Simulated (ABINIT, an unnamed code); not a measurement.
Two runs on NaCl (Fm-3m).

The database entry behind the starting cell differs from later determinations by our own check (an axis about 0.4 % short against later determinations), so it need not match the best structure at ambient conditions.

It takes space group Fm-3m (No. 225, cubic). Conventional cell: a = 5.620 Å, b = 5.620 Å, c = 5.620 Å, α = 90.00°, β = 90.00°, γ = 90.00°. Na has 6 Cl at 2.81 Å nearest. Nearest to Cl lie 6 Na at 2.81 Å. Farther neighbours and most contacts between anions are not listed.

```cif
data_structure
_symmetry_space_group_name_H-M 'P 1'
_symmetry_Int_Tables_number 1
_cell_length_a 3.9739
_cell_length_b 3.9739
_cell_length_c 3.9739
_cell_angle_alpha 60.000
_cell_angle_beta 60.000
_cell_angle_gamma 60.000
_cell_volume 44.38
loop_
_atom_site_label
_atom_site_type_symbol
_atom_site_fract_x
_atom_site_fract_y
_atom_site_fract_z
_atom_site_occupancy
Na1 Na 0.00000 0.00000 0.00000 1
Cl2 Cl 0.50000 0.50000 0.50000 1
```

The cell and positions come from the Crystallography Open Database and are kept as given unless a step says otherwise.

The first (ABINIT, G0W0 on PBE, norm-conserving files, 4×4×4 mesh, 37 bands, screening to 114.3 eV, Godby-Needs plasmon pole) moved the gap on the mesh from 5.15 eV to 7.92 eV.

What gap does the second give (ABINIT, G0W0 on PBE, norm-conserving files, 4×4×4 mesh, 80 bands, screening to 176.9 eV, Godby-Needs plasmon pole)?

8.00 eV, that is +0.08 eV from the first. More bands and a higher cutoff deepen the correlation part, unequally for the two edges.

In the G0W0 run levels were corrected at 1 k point alone, so a gap called «on the mesh» is the least over those, and an edge elsewhere would be missed.

The 4×4×4 mesh is coarse for this cell, which bears on the long-range parts of exchange and screening.

Wall times in the study that this comes from, which may hold more runs than are used here (ABINIT, PBE, NaCl, 2 atoms, cutoff 38 Ha), all on 1 thread of Intel Xeon Platinum 8375C at 2.90GHz (Ice Lake), shared host:

| run | k-mesh | bands | screening cutoff | frequencies | wall time |
| --- | --- | --- | --- | --- | --- |
| SCF | 6×6×6 | – | – | – | 18 s |
| states at fixed density | 4×4×4 | 88 | – | – | 47 s |
| screening | 4×4×4 | 37 | 4.2 Ha | plasmon pole | 11 s |
| G0W0 self-energy | 4×4×4 | 37 | 4.2 Ha | plasmon pole | 3.9 s |
| screening | 4×4×4 | 80 | 6.5 Ha | plasmon pole | 47 s |
| G0W0 self-energy | 4×4×4 | 80 | 6.5 Ha | plasmon pole | 15 s |

Each time is that of one step. Some steps read the files of earlier runs, which need not all be listed here.

[Paths, hosts, dates, memory and timing lines, banners, echoed tables and standing remarks are left out of the program output.]

[Logs are printed without paths, hosts, clocks, repeated set-up lines and the standing remarks that a program may print on its own settings, such as how far it seeks lower states.]

[Runs of the session that timed out or met a known fault of the program may be left out.]

[Hosts, paths, dates, database ids (printed as entryN), source tags and the programs' standing remarks are cut or masked in the printed files.]

[G0W0 gaps are taken among the corrected bands and points alone; a level outside them can change the order at an edge.]

[Where the unnamed code stands beside ABINIT at settings called matched, ABINIT's density can come from a denser mesh and the files from another edition; pairs whose starting gaps differed by over 0.03 eV were left out, so agreement reads better than it is.]
